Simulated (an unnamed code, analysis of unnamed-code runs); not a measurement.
# Li2ZnCl4 (Fd-3m):Zn_i (−1), core-level shifts

Aim: core-level binding energies of the atoms next to Zn_i in Li2ZnCl4 (Fd-3m), against far atoms. Model: a cell of 56 host atoms with 1 Zn put in, relaxed beforehand.

Calculated with the unnamed code; plane-wave PAW DFT, PBEsol; single point of a charged defect supercell with a full core hole on one atom; PAW set soft_1.

## Step 1: Starting point

The cell holds 57 atoms: 16 Li, 9 Zn and 32 Cl. Cell: a = 10.232 Å, b = 10.232 Å, c = 10.232 Å, α = 90.0°, β = 90.0°, γ = 90.0°. It derives from Li2ZnCl4 (space group Fd-3m). Nearest the centre at fractional (0.125, 0.409, 0.341): Zn57 at 0.23 Å, Zn21 at 2.27 Å, Zn18 at 2.28 Å, Cl46 at 2.56 Å, Cl49 at 2.56 Å, Cl31 at 2.92 Å, Cl33 at 2.92 Å, Cl53 at 3.22 Å. The cell carries charge −1.

The cell's shortest repeat is 10.2 Å.

## Step 2: A core hole on one atom

The cell is charged (−1), so each hole is a run of its own, at one more unit of charge.

The input, core.qm1_M1.Zn_a/input.yaml:

```yaml
crystal:
  lattice:
    - [10.23227833, 0.0, 0.0]
    - [0.0, 10.23227833, 0.0]
    - [0.0, 0.0, 10.23227833]
  atoms:
    - { symbol: Li, position: [0.3782045344, 0.37454214036, 0.63270336029] }
    - { symbol: Li, position: [0.37514688622, 0.87837388097, 0.12852058412] }
    - { symbol: Li, position: [0.86110542814, 0.37845569176, 0.11934368702] }
    - { symbol: Li, position: [0.877082927, 0.86969345552, 0.62441245408] }
    - { symbol: Li, position: [0.37293118179, 0.12610379737, 0.88078236018] }
    - { symbol: Li, position: [0.38879835659, 0.63080508843, 0.37196051667] }
    - { symbol: Li, position: [0.87191641921, 0.11773978712, 0.37589505704] }
    - { symbol: Li, position: [0.87484417469, 0.62192485562, 0.87215935782] }
    - { symbol: Li, position: [0.1250100322, 0.11701204219, 0.63342329637] }
    - { symbol: Li, position: [0.1250206102, 0.64566016719, 0.10480299653] }
    - { symbol: Li, position: [0.62178969328, 0.12565935846, 0.12989139125] }
    - { symbol: Li, position: [0.62816292401, 0.62065000312, 0.6248360502] }
    - { symbol: Li, position: [0.12313104343, 0.37659729354, 0.87277696469] }
    - { symbol: Li, position: [0.12690319567, 0.87746097531, 0.37390354053] }
    - { symbol: Li, position: [0.62501173488, 0.37253427798, 0.37802497082] }
    - { symbol: Li, position: [0.62502832732, 0.87421245567, 0.87630153352] }
    - { symbol: Zn, position: [-0.00520842276, 0.00127807291, -0.00369140754] }
    - { symbol: Zn, position: [-0.00389159516, 0.47184362276, 0.51132078555] }
    - { symbol: Zn, position: [0.50403997887, -0.0029229548, 0.50627759844] }
    - { symbol: Zn, position: [0.50313103939, 0.50062884441, -0.00460505815] }
    - { symbol: Zn, position: [0.25397280892, 0.2389009358, 0.27865649393] }
    - { symbol: Zn, position: [0.2553229541, 0.75425125292, 0.7491980627] }
    - { symbol: Zn_a, position: [0.74592977972, 0.2440928584, 0.75338376712] }
    - { symbol: Zn, position: [0.74676779458, 0.75516292297, 0.24991653482] }
    - { symbol: Cl, position: [0.37653798876, 0.12291702482, 0.13031084345] }
    - { symbol: Cl, position: [0.38126444822, 0.62399533748, 0.62370982337] }
    - { symbol: Cl, position: [0.87508349423, 0.1170969852, 0.62656055542] }
    - { symbol: Cl, position: [0.87142824454, 0.62983154201, 0.11932213617] }
    - { symbol: Cl, position: [0.37184738123, 0.37006493329, 0.87501987634] }
    - { symbol: Cl, position: [0.37790386383, 0.87446192196, 0.3736854325] }
    - { symbol: Cl, position: [0.84625017196, 0.34988809496, 0.36043441557] }
    - { symbol: Cl, position: [0.86951121242, 0.86932565558, 0.86914219041] }
    - { symbol: Cl, position: [0.40395887306, 0.39008709287, 0.40081309128] }
    - { symbol: Cl, position: [0.38051666227, 0.88136199155, 0.88123130495] }
    - { symbol: Cl, position: [0.87206107926, 0.37681005251, 0.87582625047] }
    - { symbol: Cl, position: [0.87809824242, 0.87542388297, 0.38049636781] }
    - { symbol: Cl, position: [0.3749558279, 0.12390903693, 0.63339797702] }
    - { symbol: Cl, position: [0.37839524122, 0.63118170712, 0.12077444919] }
    - { symbol: Cl, position: [0.86879537306, 0.12682241106, 0.12651595535] }
    - { symbol: Cl, position: [0.87360540772, 0.62008766369, 0.62741109496] }
    - { symbol: Cl, position: [0.13891787593, 0.35246217635, 0.65069784648] }
    - { symbol: Cl, position: [0.12902793818, 0.88106812276, 0.12330426683] }
    - { symbol: Cl, position: [0.62354645647, 0.37042253014, 0.12679148646] }
    - { symbol: Cl, position: [0.63228273596, 0.86688591856, 0.6324497112] }
    - { symbol: Cl, position: [0.12878393467, 0.12778781154, 0.87551223776] }
    - { symbol: Cl, position: [0.1580219686, 0.65688571763, 0.33995070433] }
    - { symbol: Cl, position: [0.62749421974, 0.12262043817, 0.37427165654] }
    - { symbol: Cl, position: [0.63120544691, 0.6295843448, 0.86817763771] }
    - { symbol: Cl, position: [0.09155899735, 0.41100378813, 0.09317663609] }
    - { symbol: Cl, position: [0.12122080268, 0.87494524128, 0.62276247718] }
    - { symbol: Cl, position: [0.62261421233, 0.37624739699, 0.62792028864] }
    - { symbol: Cl, position: [0.61875218356, 0.88235413255, 0.12093556275] }
    - { symbol: Cl, position: [0.11106177874, 0.09945770458, 0.39818166356] }
    - { symbol: Cl, position: [0.12098173804, 0.62729448116, 0.86928658803] }
    - { symbol: Cl, position: [0.61770972174, 0.11808073075, 0.88365771696] }
    - { symbol: Cl, position: [0.62640903209, 0.62377843467, 0.38015245201] }
    - { symbol: Zn, position: [0.12493738732, 0.42454168936, 0.32533664489] }
basis:
  ecutwfc: 420
  xc_grid: 2
hamiltonian:
  xc: pbesol
  pseudopotentials:
    kind: paw
    core_hole: { Zn_a: "2p" }
    paw: { folder: soft_1 }
    xc_functional: pbe
kpoints:
  mp_grid: { grid: [1, 1, 1] }
magnetization:
  spin_polarized: true
  initial_magnetization: 1
  spin_locking: { lock_magnetization: hard }
scf:
  occupations: { method: fermi_dirac, width: 0.01 }
  max_iter: 60
output: {}
```

Run with:

```bash
$ dft run input.yaml --threads 4 --pin off --max-ram 7536MiB --backend cpu --events-out ev --progress --plain --runs-dir out
```

Numbers of over 12 decimals in the logs are rounded to 6 here.

Log:

```text
[... repeated set-up lines and file paths are left out, and long positions are rounded to six places ...]
Engine: dft, aarch64-unknown-linux-gnu
Pseudopotentials: kind: paw
Pseudopotential: Li, paw, valence charge 3, recommended cutoff 420 eV (normal), soft_1/Li.paw
Pseudopotential: Zn, paw, valence charge 12, recommended cutoff 420 eV (normal), soft_1/Zn.paw
Pseudopotential: Zn_a, paw, valence charge 13, recommended cutoff 420 eV (normal), soft_1/Zn.paw, 2p core hole on 1 atom (core spin parallel to the valence's): core energy change +1341.911691 eV an atom, in the total energy; scattering error 0.022 eV; [...]
Pseudopotential: Cl, paw, valence charge 7, recommended cutoff 420 eV (normal), soft_1/Cl.paw
Several datasets of one element share the cell: Zn, Zn_a
Functional definition: PBEsol
  exchange = pbesol_x
  correlation = pbesol_c
Crystal: 57 atoms, lattice volume = 1071.315 Å³
Basis set: ecut = 420 eV, 20863 PW (Γ), exchange–correlation on 144×144×144 points (8 copies of the dense FFT grid, shifted against one another)
Bands: 248, of which v1, the nominal top of the filled ones, is band 191 counted from 1 (190 counted from 0)
Symmetry: 1 space group operations
Space group: P1 (ITA 1), of the structure as read, at distance tolerance 1.0e-4 Å
Magnetic group: BNS 1.1 (UNI 1), of the structure as read, at distance tolerance 1.0e-4 Å
k-points: 1
Non-local potential: Li, projectors of the file, l = 0: 3, l = 1: 2, l = 2: 1
Non-local potential: Zn, projectors of the file, l = 0: 2, l = 1: 2, l = 2: 3, l = 3: 1
Non-local potential: Zn_a, projectors of the file, l = 0: 2, l = 1: 2, l = 2: 3, l = 3: 1
Non-local potential: Cl, projectors of the file, l = 0: 2, l = 1: 2, l = 2: 1
PAW form: soft (Blöchl's): semilocal exchange-correlation on the pseudo side does not see the compensation charge
PAW frozen core: Zn, regenerated for the run's functional, and the local potential with it (the file was generated under x = pbe(κ = 0.804, μ = 0.219515), c = pbe(β = 0.066725))
PAW frozen core: Zn_a, regenerated for the run's functional, and the local potential with it (the file was generated under x = pbe(κ = 0.804, μ = 0.219515), c = pbe(β = 0.066725))
PAW frozen core: Cl, regenerated for the run's functional, and the local potential with it (the file was generated under x = pbe(κ = 0.804, μ = 0.219515), c = pbe(β = 0.066725))
PAW one-centre angular grid: Li, 110 points (default); XC on 64 Gauss nodes
PAW one-centre angular grid: Zn, 590 points (default); XC on 64 Gauss nodes
PAW one-centre angular grid: Zn_a, 590 points (default); XC on its mesh's 2673 points in the sphere
PAW one-centre angular grid: Cl, 110 points (default); XC on 64 Gauss nodes
Initial density: superposition of atomic densities (chi_scale 0.1, normalization cell, long waves kept (reshape's long-wave potential 0.52 eV rms))
Starting moments: Σ|m| = 1 μB on 57 of 57 sites
Initial wavefunctions: pseudopotential atomic-orbital guess
Functional: x = pbesol(κ = 0.804, μ = 0.123457), c = pbesol(β = 0.046)
SCF iter   1: F=—  HF=-65801.546448 eV  |F-HF|=—  |Δ(HF+E_count)|=         —  Δρ=4.38e-2 (↑4.31e-2 ↓4.38e-2)  dr2=7.05e1  dr2_m=5.06e-2  M=1.000 μB ∫|m|=1.024 μB  β_m=0.30  ethr=3.10e-3  ⟨swp⟩=8.0  Hψ=2700  notcnv=0  defer=80
preconditioner: auto → Resta (q_TF=auto, 2.296 Å⁻¹)  ε∞=3.4  [insulator: Δε(μ)=0.527 eV  Ē_g=13.383 eV  σ=0.010 eV  W_gap=1.00  n_scr=202 (ndim 8)  ℏωp=20.9 eV  f_vac=0.001  D(μ)=0.00/eV (n_scr^D=0)  ε∞_Penn≈3.4]
spin=Collinear: Resta preconditioning applied to the charge; magnetization (m = ρ↑ − ρ↓) channel mixes plain (no charge-response kernel on spin).
SCF iter   2: F=—  HF=-65783.897264 eV  |F-HF|=—  |Δ(HF+E_count)|=    1.76e1  Δρ=2.01e-2 (↑1.97e-2 ↓2.01e-2)  dr2=1.89e1  dr2_m=2.62e-2  M=1.000 μB ∫|m|=1.028 μB  β_m=0.42  ethr=3.10e-3  ⟨swp⟩=3.0  Hψ=951  notcnv=0  defer=100
SCF iter   3: F=—  HF=-65777.940545 eV  |F-HF|=—  |Δ(HF+E_count)|=    5.96e0  Δρ=5.07e-3 (↑4.78e-3 ↓5.07e-3)  dr2=1.54e0  dr2_m=4.88e-3  M=1.000 μB ∫|m|=1.042 μB  β_m=0.53  ethr=3.10e-3  ⟨swp⟩=3.0  Hψ=937  notcnv=0  defer=107
SCF iter   4: F=—  HF=-65777.773691 eV  |F-HF|=—  |Δ(HF+E_count)|=   1.67e-1  Δρ=2.58e-3 (↑2.58e-3 ↓2.27e-3)  dr2=2.39e-1  dr2_m=3.12e-3  M=1.000 μB ∫|m|=1.065 μB  β_m=0.76  ethr=4.05e-4  ⟨swp⟩=4.0  Hψ=944  notcnv=0  defer=105
SCF iter   5: F=—  HF=-65777.919809 eV  |F-HF|=—  |Δ(HF+E_count)|=   1.46e-1  Δρ=1.15e-3 (↑1.15e-3 ↓7.12e-4)  dr2=9.88e-2  dr2_m=1.60e-3  M=1.000 μB ∫|m|=1.078 μB  β_m=0.70  ethr=6.26e-5  ⟨swp⟩=3.5  Hψ=942  notcnv=0  defer=105
SCF iter   6: F=—  HF=-65777.904111 eV  |F-HF|=—  |Δ(HF+E_count)|=   1.57e-2  Δρ=3.70e-4 (↑3.70e-4 ↓3.43e-4)  dr2=6.18e-3  dr2_m=6.81e-5  M=1.000 μB ∫|m|=1.082 μB  β_m=0.82  ethr=2.59e-5  ⟨swp⟩=4.0  Hψ=764  notcnv=0  defer=105
SCF iter   7: F=—  HF=-65777.905611 eV  |F-HF|=—  |Δ(HF+E_count)|=   1.50e-3  Δρ=2.99e-4 (↑2.95e-4 ↓2.99e-4)  dr2=1.95e-3  dr2_m=1.10e-5  M=1.000 μB ∫|m|=1.084 μB  β_m=0.69  ethr=1.62e-6  ⟨swp⟩=3.0  Hψ=754  notcnv=0  defer=105
SCF iter   8: F=—  HF=-65777.904966 eV  |F-HF|=—  |Δ(HF+E_count)|=   6.44e-4  Δρ=8.84e-5 (↑8.84e-5 ↓8.64e-5)  dr2=2.56e-4  dr2_m=1.73e-6  M=1.000 μB ∫|m|=1.084 μB  β_m=0.83  ethr=5.11e-7  ⟨swp⟩=2.0  Hψ=840  notcnv=0  defer=105
SCF iter   9: F=—  HF=-65777.905257 eV  |F-HF|=—  |Δ(HF+E_count)|=   2.91e-4  Δρ=7.71e-5 (↑7.71e-5 ↓7.66e-5)  dr2=1.47e-4  dr2_m=5.11e-8  M=1.000 μB ∫|m|=1.084 μB  β_m=0.67  ethr=6.73e-8  ⟨swp⟩=2.0  Hψ=829  notcnv=0  defer=105
SCF iter  10: F=—  HF=-65777.905225 eV  |F-HF|=—  |Δ(HF+E_count)|=   3.16e-5  Δρ=1.01e-5 (↑1.01e-5 ↓9.86e-6)  dr2=5.06e-6  dr2_m=2.32e-8  M=1.000 μB ∫|m|=1.084 μB  β_m=0.74  ethr=3.87e-8  ⟨swp⟩=2.0  Hψ=740  notcnv=0  defer=105
SCF iter  11: F=—  HF=-65777.906147 eV  |F-HF|=—  |Δ(HF+E_count)|=   9.22e-4  Δρ=6.77e-6 (↑6.77e-6 ↓6.65e-6)  dr2=1.45e-6  dr2_m=3.10e-9  M=1.000 μB ∫|m|=1.084 μB  β_m=0.66  ethr=1.33e-9  ⟨swp⟩=2.0  Hψ=740  notcnv=0  defer=105
SCF iter  12: F=—  HF=-65777.906148 eV  |F-HF|=—  |Δ(HF+E_count)|=   2.53e-7  Δρ=4.19e-6 (↑4.02e-6 ↓4.19e-6)  dr2=4.84e-7  dr2_m=1.57e-9  M=1.000 μB ∫|m|=1.084 μB  β_m=0.62  ethr=3.80e-10  ⟨swp⟩=2.0  Hψ=740  notcnv=0  defer=105
SCF iter  13: F=—  HF=-65777.906148 eV  |F-HF|=—  |Δ(HF+E_count)|=   2.00e-7  Δρ=1.49e-6 (↑1.37e-6 ↓1.49e-6)  dr2=9.25e-8  dr2_m=3.95e-10  M=1.000 μB ∫|m|=1.084 μB  β_m=0.73  ethr=2.62e-11  ⟨swp⟩=1.0  Hψ=1168  notcnv=0
SCF iter  14: F=-65777.906148 eV  HF=-65777.906148 eV  |F-HF|=4.13e-9  |Δ(HF+E_count)|=   9.55e-8  Δρ=7.56e-7 (↑7.56e-7 ↓6.93e-7)  dr2=1.81e-8  dr2_m=1.22e-10  M=1.000 μB ∫|m|=1.084 μB  ethr=2.43e-11  ⟨swp⟩=3.0  Hψ=948  notcnv=0
SCF 1 converged in 14 iterations: F = -65777.906148 eV  dr2 = 1.81e-8
  greatest PAW one-centre occupation: 1.000 electrons in one spin orbital (limit 2), on the Li atom at site 14 (counted from 0), in its partial waves of l = 0
SCF converged after 14 iterations
Stability checked in part: among states of this total moment the steps that led to this state did not find it unstable. No probe was made; neither looks for a lower state of another moment (fixed_total_moment; see scf.lower_state_search)
Magnetization: 1.0000 μB (191.0000 up, 190.0000 down)
Absolute magnetization: 1.0953 μB (∫|ρ↑−ρ↓|, with the PAW one-centre terms)
Spin contamination: 0.0019 ħ² per cell (⟨S²⟩ above its minimum at these occupations)
Per-site moments (μB) at R_I (Å): [(0.00138691, 0.986967), (0.000904774, 1.028848), (0.00115322, 0.988545), [... 54 left out ...]
Free energy (F): -65777.906148 eV
Harris-Foulkes:  -65777.906148 eV  (|F-HF|=4.13e-9)
Internal energy: -65777.906148 eV  (E = F + TS)
E sigma→0 (E₀):  -65777.906148 eV
Fermi energy:    5.490970 (↑ 5.733006, ↓ 5.084881) eV
--- Per-component energies (eV) ---
  E_band       = -2129.848017
  E_kinetic    = 6473.714025
  E_local      = -30844.211692  (includes V_loc(G=0)·N_el)
  E_nonlocal   = 8089.230156
  E_hartree    = 11316.179469
  E_xc         = -4250.387295
  E_vxc        = -4369.769226  (∫ρ·V_xc dr)
  E_paw        = -37541.343529  (= ΣΔE_a)
  E_vpaw       = -4111.171388  (= ΣTr[D̂ρ^β])
  E_aug_tail   = 0.005309  (compensation charges beyond the density's cutoff)
  E_ewald      = -20371.892959
  E_core_change = 1350.800368  (= ΣΔE_core)
  E_smearing   = -0.000000  (= −TS)
  E_closure    = -0.000000  (closes the sum)
  Σ components = -65777.906148   (vs F -65777.906148, Δ=0.00e0)
```

Elapsed: 20 s, on 4 threads of Arm Neoverse V1, shared host; peak memory 1.7 GiB; 78 s of CPU time.

Reading the cycles: dr2 is the Hartree energy of the density residual (eV), the measure of convergence; HF is the Harris–Foulkes estimate of the energy, which meets the free energy F at convergence.

## Step 3: The other atoms

The same input with the label on another atom. Differences of total energies between atoms of one element are shifts of the binding energy; the hole's own image term cancels, but its interaction with the images of the charged defect depends on where it sits, and is left in.

```tsv
atom	shell	distance (Å)	shift from the farthest atom (eV)	time
Cl46	2p	2.56	-0.64	17 s
Cl31	2p	2.92	-0.71	17 s
Cl53	2p	3.22	-0.54	17 s
Cl44	2p	7.50	+0.00	18 s
Zn57	2p	0.23	-1.07	19 s
Zn21	2p	2.27	-0.77	19 s
Zn23	2p	5.97	+0.00	20 s
```

## Step 4: Results

```
shift of Zn 2p on Zn57, 0.2 Å from the centre : -1.07 eV
shift of Zn 2p on Zn21, 2.3 Å from the centre : -0.77 eV
shift of Cl 2p on Cl31, 2.9 Å from the centre : -0.71 eV
shift of Cl 2p on Cl46, 2.6 Å from the centre : -0.64 eV
```

In words: The largest shift is -1.07 eV, on Zn57: a lower binding energy, as for an atom that has gained charge or whose hole is screened by the defect's electrons. Total-energy differences hold the final-state screening. The far atom is only some ångströms off, so it stands for the bulk roughly; holes see their images. Keep in mind: sampling at the zone centre alone can move energies of charged and open-shell states by tenths of an eV or more in cells of this size; PBEsol makes the gap too small and tends to spread out bound carriers.

[Logs are printed without paths, hosts, clocks, repeated set-up lines and the standing remarks that a program may print on its own settings, such as how far it seeks lower states.]

[Hosts, paths, dates, database ids (printed as entryN), source tags and the programs' standing remarks are cut or masked in the printed files.]

[For some hosts the program warned that the k-mesh of the response run may be too coarse for force constants and the static dielectric constant; such warnings are not shown here.]
